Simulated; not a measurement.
**MnFeAs: which magnetic order is lowest**

Does MnFeAs prefer parallel or opposed moments?

Method: PBEsol; plane-wave spin-polarised DFT, collinear, default PAW files, self-consistent single point.

In doubt: warnings of the run leave room for a lower electronic state (step 3), so energies may not be the lowest and differences between runs may mislead.

### 1. Starting point

It takes space group P4/nmm (No. 129, tetragonal). The conventional cell has a = 3.743 Å, b = 3.743 Å, c = 5.995 Å, α = 90.00°, β = 90.00°, γ = 90.00°. Mn has 5 As at 2.50 to 2.68 Å and 4 Fe at 2.72 Å nearest. Nearest to Fe lie 4 As at 2.41 Å and 4 Fe at 2.65 Å and 4 Mn at 2.72 Å. Nearest to As lie 4 Fe at 2.41 Å and 5 Mn at 2.50 to 2.68 Å. Farther neighbours are not listed.

### 2. Run 1 (ferro ++++)

The first start has every moment pointing the same way.

File input.yaml:

```yaml
crystal:
  lattice:
    - [3.7429, 0.0, 0.0]
    - [0.0, 3.7429, 0.0]
    - [0.0, 0.0, 5.9947]
  atoms:
    - { symbol: Mn, position: [0.0, 0.5, 0.3293], spin: 3.5 }
    - { symbol: Mn, position: [0.5, 0.0, 0.6707], spin: 3.5 }
    - { symbol: Fe, position: [0.0, 0.0, 0.0], spin: 2.8 }
    - { symbol: Fe, position: [0.5, 0.5, 0.0], spin: 2.8 }
    - { symbol: As, position: [0.0, 0.5, 0.746] }
    - { symbol: As, position: [0.5, 0.0, 0.254] }
magnetization:
  spin_polarized: true
kpoints:
  mp_grid: { grid: [12, 12, 8] }
hamiltonian:
  xc: pbesol
scf:
  occupations: { method: fermi_dirac, width: 0.15 }
  lower_state_search: "off"
checkpoint:
  write: ground.run
  compress: false
  write_wavefunctions: false
  write_every: 100000
```

Started as:

```bash
> dft run input.yaml --threads 4 --pin off --max-ram 15360MiB --backend cpu --events-out ev --progress --plain --runs-dir out
```

Numbers of over 12 decimals in the logs are rounded to 6 here.

What it wrote:

```text
band count auto-derived: 64 (N_el = 92.0; filled up to band 46; 63 by the electrons, moments and atoms)
Engine: dft, aarch64-unknown-linux-gnu
Pseudopotentials: kind: paw
Pseudopotential: Mn, paw, valence charge 15, recommended cutoff 420 eV (normal), Mn.paw
Pseudopotential: Fe, paw, valence charge 16, recommended cutoff 420 eV (normal), Fe.paw
Pseudopotential: As, paw, valence charge 15, recommended cutoff 420 eV (normal), As.paw
Functional definition: PBEsol
  exchange = pbesol_x
  correlation = pbesol_c
Crystal: 6 atoms, lattice volume = 83.982 Å³
Basis set: ecut = 420 eV, 1653 PW (Γ)
Bands: 64, of which v1, the nominal top of the filled ones, is band 46 counted from 1 (45 counted from 0)
Symmetry: 16 space group operations
Space group: P4/nmm (ITA 129), of the structure as read, at distance tolerance 4.4e-5 Å
Magnetic group: BNS 129.411 (UNI 1071), of the structure as read, at distance tolerance 4.4e-5 Å
k-points: 140 of 1152
Non-local potential: Mn, projectors of the file, l = 0: 3, l = 1: 2, l = 2: 3, l = 3: 1
Non-local potential: Fe, projectors of the file, l = 0: 3, l = 1: 2, l = 2: 3, l = 3: 1
Non-local potential: As, projectors of the file, l = 0: 2, l = 1: 2, l = 2: 3, l = 3: 1
PAW form: soft (Blöchl's): semilocal exchange-correlation on the pseudo side does not see the compensation charge
PAW frozen core: Mn, regenerated for the run's functional, and the local potential with it (the file was generated under x = pbe(κ = 0.804, μ = 0.219515), c = pbe(β = 0.066725))
PAW frozen core: Fe, regenerated for the run's functional, and the local potential with it (the file was generated under x = pbe(κ = 0.804, μ = 0.219515), c = pbe(β = 0.066725))
PAW frozen core: As, regenerated for the run's functional, and the local potential with it (the file was generated under x = pbe(κ = 0.804, μ = 0.219515), c = pbe(β = 0.066725))
PAW one-centre angular grid: Mn, 590 points (default); XC on 64 Gauss nodes
PAW one-centre angular grid: Fe, 590 points (default); XC on 64 Gauss nodes
PAW one-centre angular grid: As, 590 points (default); XC on 64 Gauss nodes
Initial density: superposition of atomic densities (chi_scale 0.1, normalization cell)
Starting moments: Σ|m| = 12.6 μB on 4 of 6 sites
Initial wavefunctions: pseudopotential atomic-orbital guess
Functional: x = pbesol(κ = 0.804, μ = 0.123457), c = pbesol(β = 0.046)
SCF iter   1: F=—  HF=-26262.638078 eV  |F-HF|=—  |Δ(HF+E_count)|=         —  Δρ=1.20e-1 (↑4.18e-2 ↓1.20e-1)  dr2=2.60e1  dr2_m=3.76e0  M=9.237 μB ∫|m|=9.829 μB  β_m=0.30  ethr=3.10e-3  ⟨swp⟩=5.5  Hψ=58535  notcnv=0  defer=78
preconditioner: auto → Kerker (q_TF=auto, 2.770 Å⁻¹)  [metal: Δε(μ)=0.002 eV  Ē_g=8.687 eV  σ=0.150 eV  W_gap=0.00  n_scr=36 (ndim 8)  ℏωp=25.6 eV  f_vac=0.000  D(μ)=5.45/eV (n_scr^D=50)]
spin=Collinear: Kerker preconditioning applied to the charge; magnetization (m = ρ↑ − ρ↓) channel mixes plain (no charge-response kernel on spin).
SCF iter   2: F=—  HF=-26263.441036 eV  |F-HF|=—  |Δ(HF+E_count)|=   8.03e-1  Δρ=1.10e-1 (↑1.10e-1 ↓9.91e-2)  dr2=3.14e1  dr2_m=9.68e-1  M=9.261 μB ∫|m|=9.765 μB  β_m=0.30  ethr=3.10e-3  ⟨swp⟩=3.0  Hψ=37235  notcnv=0  defer=804
SCF iter   3: F=—  HF=-26262.318414 eV  |F-HF|=—  |Δ(HF+E_count)|=    1.12e0  Δρ=5.23e-2 (↑3.15e-2 ↓5.23e-2)  dr2=5.86e0  dr2_m=1.11e0  M=9.133 μB ∫|m|=9.780 μB  β_m=0.30  ethr=3.10e-3  ⟨swp⟩=2.9  Hψ=28456  notcnv=0  defer=784
SCF iter   4: F=—  HF=-26261.929751 eV  |F-HF|=—  |Δ(HF+E_count)|=   3.89e-1  Δρ=2.69e-2 (↑2.69e-2 ↓1.89e-2)  dr2=3.28e-1  dr2_m=3.78e-1  M=9.226 μB ∫|m|=9.854 μB  β_m=0.30  ethr=3.10e-3  ⟨swp⟩=2.1  Hψ=22719  notcnv=0  defer=758
SCF iter   5: F=—  HF=-26261.931398 eV  |F-HF|=—  |Δ(HF+E_count)|=   1.65e-3  Δρ=1.80e-2 (↑1.77e-2 ↓1.80e-2)  dr2=4.73e-2  dr2_m=2.36e-1  M=9.166 μB ∫|m|=9.809 μB  β_m=0.30  ethr=3.56e-4  ⟨swp⟩=2.0  Hψ=27081  notcnv=0  defer=766
SCF iter   6: F=—  HF=-26261.956722 eV  |F-HF|=—  |Δ(HF+E_count)|=   2.53e-2  Δρ=1.60e-2 (↑1.60e-2 ↓1.58e-2)  dr2=1.78e-3  dr2_m=1.94e-1  M=9.051 μB ∫|m|=9.718 μB  β_m=0.30  ethr=5.14e-5  ⟨swp⟩=2.0  Hψ=29780  notcnv=0  defer=766
SCF iter   7: F=—  HF=-26261.985045 eV  |F-HF|=—  |Δ(HF+E_count)|=   2.83e-2  Δρ=1.75e-2 (↑1.31e-2 ↓1.75e-2)  dr2=4.14e-2  dr2_m=1.77e-1  M=8.948 μB ∫|m|=9.632 μB  β_m=0.30  ethr=1.93e-6  ⟨swp⟩=2.0  Hψ=29167  notcnv=0  defer=766
SCF iter   8: F=—  HF=-26262.004920 eV  |F-HF|=—  |Δ(HF+E_count)|=   1.99e-2  Δρ=1.46e-2 (↑1.46e-2 ↓1.10e-2)  dr2=2.47e-2  dr2_m=1.24e-1  M=8.887 μB ∫|m|=9.571 μB  β_m=0.30  ethr=1.93e-6  ⟨swp⟩=2.1  Hψ=30623  notcnv=0  defer=766
SCF iter   9: F=—  HF=-26262.018392 eV  |F-HF|=—  |Δ(HF+E_count)|=   1.35e-2  Δρ=1.32e-2 (↑1.18e-2 ↓1.32e-2)  dr2=5.59e-3  dr2_m=1.20e-1  M=8.801 μB ∫|m|=9.494 μB  β_m=0.30  ethr=1.93e-6  ⟨swp⟩=2.0  Hψ=28064  notcnv=0  defer=757
SCF iter  10: F=—  HF=-26262.030562 eV  |F-HF|=—  |Δ(HF+E_count)|=   1.22e-2  Δρ=1.18e-2 (↑1.11e-2 ↓1.18e-2)  dr2=1.86e-3  dr2_m=1.01e-1  M=8.736 μB ∫|m|=9.428 μB  β_m=0.30  ethr=1.93e-6  ⟨swp⟩=2.0  Hψ=25801  notcnv=0  defer=756
[...]
spin-set hold released at iteration 12 (site moments contracting): the magnetisation degrees of freedom join the quasi-Newton model from the next iteration; the mixer history was flushed
[...]
SCF iter  18: F=—  HF=-26262.096343 eV  |F-HF|=—  |Δ(HF+E_count)|=   2.72e-4  Δρ=4.90e-4 (↑4.90e-4 ↓4.63e-4)  dr2=2.63e-4  dr2_m=1.27e-4  M=7.989 μB ∫|m|=8.548 μB  β_m=0.85  ethr=1.53e-7  ⟨swp⟩=2.1  Hψ=27659  notcnv=0  defer=740
SCF iter  19: F=—  HF=-26262.096568 eV  |F-HF|=—  |Δ(HF+E_count)|=   2.25e-4  Δρ=6.27e-4 (↑6.27e-4 ↓6.00e-4)  dr2=1.20e-3  dr2_m=8.27e-5  M=7.963 μB ∫|m|=8.517 μB  β_m=0.69  ethr=1.53e-7  ⟨swp⟩=2.0  Hψ=30570  notcnv=0  defer=740  recentre
SCF iter  20: F=—  HF=-26262.096508 eV  |F-HF|=—  |Δ(HF+E_count)|=   6.05e-5  Δρ=3.46e-4 (↑2.08e-4 ↓3.46e-4)  dr2=2.46e-4  dr2_m=2.36e-5  M=7.956 μB ∫|m|=8.508 μB  β_m=0.70  ethr=1.53e-7  ⟨swp⟩=2.1  Hψ=28343  notcnv=0  defer=740
SCF iter  21: F=—  HF=-26262.096522 eV  |F-HF|=—  |Δ(HF+E_count)|=   1.46e-5  Δρ=9.61e-5 (↑9.61e-5 ↓9.08e-5)  dr2=1.64e-5  dr2_m=3.62e-6  M=7.939 μB ∫|m|=8.488 μB  β_m=0.85  ethr=1.53e-7  ⟨swp⟩=2.0  Hψ=20686  notcnv=0  defer=740
SCF iter  22: F=—  HF=-26262.096524 eV  |F-HF|=—  |Δ(HF+E_count)|=   1.45e-6  Δρ=3.73e-5 (↑3.73e-5 ↓2.77e-5)  dr2=1.78e-6  dr2_m=3.75e-7  M=7.933 μB ∫|m|=8.481 μB  β_m=0.92  ethr=1.78e-8  ⟨swp⟩=2.5  Hψ=25463  notcnv=0  defer=740
SCF iter  23: F=—  HF=-26262.096524 eV  |F-HF|=—  |Δ(HF+E_count)|=   1.71e-7  Δρ=2.70e-5 (↑1.75e-5 ↓2.70e-5)  dr2=1.86e-6  dr2_m=4.47e-8  M=7.934 μB ∫|m|=8.482 μB  β_m=0.96  ethr=1.94e-9  ⟨swp⟩=2.1  Hψ=26001  notcnv=0  defer=740
SCF iter  24: F=—  HF=-26262.096524 eV  |F-HF|=—  |Δ(HF+E_count)|=   5.28e-8  Δρ=2.50e-5 (↑1.92e-5 ↓2.50e-5)  dr2=2.10e-6  dr2_m=1.71e-8  M=7.934 μB ∫|m|=8.482 μB  β_m=0.67  ethr=1.94e-9  ⟨swp⟩=1.8  Hψ=17963  notcnv=0  defer=740
SCF iter  25: F=—  HF=-26262.096524 eV  |F-HF|=—  |Δ(HF+E_count)|=   7.72e-8  Δρ=1.76e-5 (↑1.30e-5 ↓1.76e-5)  dr2=1.02e-6  dr2_m=7.98e-9  M=7.934 μB ∫|m|=8.482 μB  β_m=0.79  ethr=1.94e-9  ⟨swp⟩=1.0  Hψ=17169  notcnv=0  defer=740
SCF iter  26: F=—  HF=-26262.096524 eV  |F-HF|=—  |Δ(HF+E_count)|=   4.25e-8  Δρ=7.29e-6 (↑5.49e-6 ↓7.29e-6)  dr2=1.80e-7  dr2_m=1.09e-9  M=7.933 μB ∫|m|=8.482 μB  β_m=0.42  ethr=1.11e-9  ⟨swp⟩=1.0  Hψ=17169  notcnv=0  defer=740
SCF iter  27: F=-26262.096524 eV  HF=-26262.096524 eV  |F-HF|=2.68e-9  |Δ(HF+E_count)|=   7.47e-9  Δρ=8.76e-7 (↑6.83e-7 ↓8.76e-7)  dr2=2.76e-9  dr2_m=2.14e-11  M=7.933 μB ∫|m|=8.482 μB  ethr=1.09e-10  ⟨swp⟩=2.0  Hψ=31337  notcnv=0
SCF 1 converged in 27 iterations: F = -26262.096524 eV  dr2 = 2.76e-9
  greatest PAW one-centre occupation: 1.002 electrons in one spin orbital (limit 2), on the Mn atom at site 1 (counted from 0), in its partial waves of l = 1
SCF converged after 27 iterations
Magnetization: 7.9334 μB (49.9667 up, 42.0333 down)
Absolute magnetization: 8.4812 μB (∫|ρ↑−ρ↓|, with the PAW one-centre terms)
Spin contamination: 0.3387 ħ² per cell (⟨S²⟩ above its minimum at these occupations)
Per-site moments (μB) at R_I (Å): [(3.172910, 1.030421), (3.172910, 1.030421), (0.735750, 0.995211), (0.735750, 0.995211), (-0.060551, 0.995211), (-0.060551, 0.995211)]
Free energy (F): -26262.096524 eV
Harris-Foulkes:  -26262.096524 eV  (|F-HF|=2.68e-9)
Internal energy: -26261.656906 eV  (E = F + TS)
E sigma→0 (E₀):  -26261.876715 eV
Entropy (-TS):   -0.439617 eV (-73.270 meV/atom)
Fermi energy:    15.951926 eV
--- Per-component energies (eV) ---
  E_band       = -1255.099516
  E_kinetic    = 1525.183897
  E_local      = -11602.540153  (includes V_loc(G=0)·N_el)
  E_nonlocal   = -398.004733
  E_hartree    = 5359.606476
  E_xc         = -617.088819
  E_vxc        = -751.449508  (∫ρ·V_xc dr)
  E_paw        = -8808.281519  (= ΣΔE_a)
  E_vpaw       = -747.500735  (= ΣTr[D̂ρ^β])
  E_aug_tail   = 0.001552  (compensation charges beyond the density's cutoff)
  E_ewald      = -11723.164168
  E_core_change = 2.630561  (= ΣΔE_core)
  E_smearing   = -0.439617  (= −TS)
  E_closure    = -0.000000  (closes the sum)
  Σ components = -26262.096524   (vs F -26262.096524, Δ=0.00e0)
```

Elapsed: 58 s, on 4 threads of Arm Neoverse V1, shared host; peak memory 1.2 GiB.

The column dr2 measures how far the density is from self-consistency, as an energy; F and HF (Harris–Foulkes) agree once it is small.

Site moment by atom:

| atom | site moment (μB) |
| --- | --- |
| Mn1 | 3.17 |
| Mn2 | 3.17 |
| Fe3 | 0.74 |
| Fe4 | 0.74 |
| As5 | -0.06 |
| As6 | -0.06 |

The run ends ferromagnetic, with moments up to 3.17 μB.

### 3. Order 2, typed as antiferro +−+−

Opposed moments come next; the k mesh has the same density, so that energies compare.

input.yaml, the sections that differ from step 2:

```yaml
crystal:
  lattice:
    - [3.7429, 0.0, 0.0]
    - [0.0, 3.7429, 0.0]
    - [0.0, 0.0, 5.9947]
  atoms:
    - { symbol: Mn, position: [0.0, 0.5, 0.3293], spin: 3.5 }
    - { symbol: Mn, position: [0.5, 0.0, 0.6707], spin: -3.5 }
    - { symbol: Fe, position: [0.0, 0.0, 0.0], spin: 2.8 }
    - { symbol: Fe, position: [0.5, 0.5, 0.0], spin: -2.8 }
    - { symbol: As, position: [0.0, 0.5, 0.746] }
    - { symbol: As, position: [0.5, 0.0, 0.254] }
# magnetization, kpoints, hamiltonian, scf, checkpoint: as in step 2
```

What it wrote:

```text
[...]
Crystal: 6 atoms, lattice volume = 83.982 Å³
Basis set: ecut = 420 eV, 1653 PW (Γ)
Bands: 64, of which v1, the nominal top of the filled ones, is band 46 counted from 1 (45 counted from 0)
Symmetry: 4 space group operations
[...]
k-points: 245 of 1152 (time reversal used)
[...]
Starting moments: Σ|m| = 12.6 μB on 4 of 6 sites
Starting magnetic order: antiferromagnet; an inversion exchanges its spin sublattices: spin-degenerate at every k-point
[...]
SCF iter   1: F=—  HF=-26262.781668 eV  |F-HF|=—  |Δ(HF+E_count)|=         —  Δρ=8.71e-2 (↑8.71e-2 ↓8.71e-2)  dr2=2.28e1  dr2_m=3.73e0  M=-0.000 μB ∫|m|=10.110 μB  β_m=0.30  ethr=3.10e-3  ⟨swp⟩=5.0  Hψ=102015  notcnv=0  defer=265
[...]
SCF iter  40: F=-26262.169717 eV  HF=-26262.169717 eV  |F-HF|=4.29e-9  |Δ(HF+E_count)|=   1.43e-7  Δρ=8.62e-6 (↑8.62e-6 ↓7.93e-6)  dr2=5.31e-9  dr2_m=5.14e-8  M=-0.003 μB ∫|m|=7.377 μB  ethr=3.20e-11  ⟨swp⟩=3.0  Hψ=65715  notcnv=0
The SCF converged. Along the directions that its mixing steps explored, a Ritz value of the dielectric operator 1 − χ₀K read negative at each of the last 4 readings (its real part and the size of its imaginary part sum to between -0.087 and -0.080).
SCF 1 converged in 40 iterations: F = -26262.169717 eV  dr2 = 5.31e-9
[...]
No search for a lower state was made along the close's negative reading: the deck asks for none (scf.lower_state_search: off) (following: asked_to_warn; scf.lower_state_search in the input reference).
SCF converged after 40 iterations
Magnetization: -0.0026 μB (45.9987 up, 46.0013 down)
Absolute magnetization: 7.5186 μB (∫|ρ↑−ρ↓|, with the PAW one-centre terms)
[...]
Per-site moments (μB) at R_I (Å): [(3.207293, 1.030421), (-3.207344, 1.030421), (0.00013139, 0.995211), (-0.00273513, 0.995211), (-0.00272729, 0.995211), (0.00278194, 0.995211)]
Free energy (F): -26262.169717 eV
[...]
Internal energy: -26261.680650 eV  (E = F + TS)
E sigma→0 (E₀):  -26261.925183 eV
Entropy (-TS):   -0.489068 eV (-81.511 meV/atom)
Fermi energy:    16.082834 eV
[...]
```

Wall time 4.2 min (4 threads); peak memory 1.9 GiB; 16 min of CPU time.

Site moment by atom:

| atom | site moment (μB) |
| --- | --- |
| Mn1 | 3.21 |
| Mn2 | -3.21 |
| Fe3 | 0.00 |
| Fe4 | 0.00 |
| As5 | 0.00 |
| As6 | 0.00 |

The run ends antiferromagnetic, with moments up to 3.21 μB; some typed moments fell under 0.15 μB, 12.2 meV an atom below the first run in free energy.

### 4. Order 3, typed as antiferro q=(0,0,1/2) +−−+−+−+

Wavevectors q are in fractions of the reciprocal vectors of the first cell as typed.

The cell is doubled to 12 atoms to hold this order.

input.yaml, the sections that differ from step 3:

```yaml
crystal:
  lattice:
    - [3.7429, 0.0, 0.0]
    - [0.0, 3.7429, 0.0]
    - [0.0, 0.0, 11.9894]
  atoms:
    - { symbol: Mn, position: [0.0, 0.5, 0.16465], spin: 3.5 }
    - { symbol: Mn, position: [0.0, 0.5, 0.66465], spin: -3.5 }
    - { symbol: Mn, position: [0.5, 0.0, 0.33535], spin: -3.5 }
    - { symbol: Mn, position: [0.5, 0.0, 0.83535], spin: 3.5 }
    - { symbol: Fe, position: [0.0, 0.0, 0.0], spin: -2.8 }
    - { symbol: Fe, position: [0.0, 0.0, 0.5], spin: 2.8 }
    - { symbol: Fe, position: [0.5, 0.5, 0.0], spin: -2.8 }
    - { symbol: Fe, position: [0.5, 0.5, 0.5], spin: 2.8 }
    - { symbol: As, position: [0.0, 0.5, 0.373] }
    - { symbol: As, position: [0.0, 0.5, 0.873] }
    - { symbol: As, position: [0.5, 0.0, 0.127] }
    - { symbol: As, position: [0.5, 0.0, 0.627] }
kpoints:
  mp_grid: { grid: [12, 12, 4] }
# magnetization, hamiltonian, scf, checkpoint: as in step 3
```

What it wrote:

```text
[...]
Crystal: 12 atoms, lattice volume = 167.963 Å³
Basis set: ecut = 420 eV, 3297 PW (Γ)
Bands: 128, of which v1, the nominal top of the filled ones, is band 92 counted from 1 (91 counted from 0)
Symmetry: 16 space group operations
[...]
k-points: 84 of 576
[...]
Starting moments: Σ|m| = 25.2 μB on 8 of 12 sites
[...]
Free energy (F): -52524.550687 eV
[...]
Internal energy: -52523.722778 eV  (E = F + TS)
E sigma→0 (E₀):  -52524.136732 eV
Entropy (-TS):   -0.827909 eV (-68.992 meV/atom)
Fermi energy:    16.016999 eV
[...]
[key lines of the parts left out:]
SCF converged after 33 iterations
Magnetization: -0.0004 μB (91.9998 up, 92.0002 down)
```

The job ended after 3 min (4 threads; peak memory 2.5 GiB).

Site moment by atom:

| atom | site moment (μB) |
| --- | --- |
| Mn1 | 3.25 |
| Mn2 | -3.25 |
| Mn3 | -3.25 |
| Mn4 | 3.25 |
| Fe5 | -0.39 |
| Fe6 | 0.39 |
| Fe7 | -0.39 |
| Fe8 | 0.39 |
| As9 | -0.02 |
| As10 | 0.02 |
| As11 | 0.02 |
| As12 | -0.02 |

The run ends antiferromagnetic, with moments up to 3.25 μB, 29.8 meV an atom below the first run in free energy.

### 5. Run 4 (antiferro q=(0,1/2,0) +−+−+−+−)

A self-consistent run from these starting moments shows which magnetic state they lead to.

The cell is doubled to 12 atoms to hold this order.

This run holds the same structure in another cell (b 3.743 → 7.486 Å, c 11.989 → 5.995 Å).

input.yaml, the sections that differ from step 4:

```yaml
crystal:
  lattice:
    - [3.7429, 0.0, 0.0]
    - [0.0, 7.4858, 0.0]
    - [0.0, 0.0, 5.9947]
  atoms:
    - { symbol: Mn, position: [0.0, 0.25, 0.3293], spin: 3.5 }
    - { symbol: Mn, position: [0.0, 0.75, 0.3293], spin: -3.5 }
    - { symbol: Mn, position: [0.5, 0.0, 0.6707], spin: 3.5 }
    - { symbol: Mn, position: [0.5, 0.5, 0.6707], spin: -3.5 }
    - { symbol: Fe, position: [0.0, 0.0, 0.0], spin: 2.8 }
    - { symbol: Fe, position: [0.0, 0.5, 0.0], spin: -2.8 }
    - { symbol: Fe, position: [0.5, 0.25, 0.0], spin: 2.8 }
    - { symbol: Fe, position: [0.5, 0.75, 0.0], spin: -2.8 }
    - { symbol: As, position: [0.0, 0.25, 0.746] }
    - { symbol: As, position: [0.0, 0.75, 0.746] }
    - { symbol: As, position: [0.5, 0.0, 0.254] }
    - { symbol: As, position: [0.5, 0.5, 0.254] }
kpoints:
  mp_grid: { grid: [12, 6, 8] }
# magnetization, hamiltonian, scf, checkpoint: as in step 4
```

What it wrote:

```text
[...]
Crystal: 12 atoms, lattice volume = 167.963 Å³
Basis set: ecut = 420 eV, 3293 PW (Γ)
Bands: 128, of which v1, the nominal top of the filled ones, is band 92 counted from 1 (91 counted from 0)
Symmetry: 4 space group operations
[...]
k-points: 182 of 576
[...]
Starting moments: Σ|m| = 25.2 μB on 8 of 12 sites
[...]
Free energy (F): -52524.170045 eV
[...]
Internal energy: -52523.191284 eV  (E = F + TS)
E sigma→0 (E₀):  -52523.680664 eV
Entropy (-TS):   -0.978762 eV (-81.563 meV/atom)
Fermi energy:    16.086855 eV
[...]
[key lines of the parts left out:]
SCF converged after 39 iterations
Magnetization: 0.0000 μB (92.0000 up, 92.0000 down)
```

Run time: 4.4 min. Hardware: 4 threads; peak memory 4 GiB.

The run ends antiferromagnetic, with moments up to 3.21 μB; some typed moments turned over, 1.92 meV an atom above the first run in free energy.

[end of part 1 of 2]

[Logs and program files are shortened in this print: banners, set-up blocks, solver, clock and traceback lines can be left out without a mark of their own.]

[Logs are printed without paths, hosts, clocks, repeated set-up lines and the standing remarks that a program may print on its own settings, such as how far it seeks lower states.]

[Hosts, paths, dates, database ids (printed as entryN), source tags and the programs' standing remarks are cut or masked in the printed files.]

[Where a cell is said to come from a database of computed structures, the database is the Materials Project.]
